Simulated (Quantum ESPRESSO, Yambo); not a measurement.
Planning a run of Quantum ESPRESSO 7.5 on SnS2 (P-3m1). The input:

```
&control
  calculation = 'nscf'
  prefix = 'x'
  outdir = 'o'
  pseudo_dir = 'pseudo'
/
&system
  ibrav = 0
  nat = 3
  ntyp = 2
  ecutwfc = 84.0
  nbnd = 117
  force_symmorphic = .true.
/
&electrons
  conv_thr = 1e-9
  electron_maxstep = 80
  diago_full_acc = .true.
  diago_thr_init = 5e-6
/
ATOMIC_SPECIES
  Sn 118.71 Sn.upf
  S 32.06 S.upf
CELL_PARAMETERS angstrom
  3.6455998776 0.0000000284 0.0000000000
  -1.8227999634 3.1571820918 0.0000000000
  0.0000000000 0.0000000000 5.8934000000
ATOMIC_POSITIONS crystal
  Sn 0.0000000000 0.0000000000 0.0000000000
  S 0.3333333333 0.6666666667 0.2527495579
  S 0.6666666667 0.3333333333 0.7472504421
K_POINTS automatic
  6 6 4 0 0 0
```

```sh
OMP_NUM_THREADS=1 mpirun -n 4 pw.x -nk 4 -in pw.in > pw.out
```

Q: How long will it take on 4 MPI ranks of Intel Xeon Platinum 8259CL at 2.50GHz (Skylake/Cascade Lake), shared host, and how much memory?

It took 51 s; on shared hardware allow 26 s to 1.7 min. Peak host memory was 0.5 GiB.

[Paths, hosts, dates, memory and timing lines, banners, echoed tables and standing remarks are left out of the program output.]

[Logs are printed without paths, hosts, clocks, repeated set-up lines and the standing remarks that a program may print on its own settings, such as how far it seeks lower states.]

[Runs of the session that timed out or met a known fault of the program may be left out.]

[Hosts, paths, dates, database ids (printed as entryN), source tags and the programs' standing remarks are cut or masked in the printed files.]
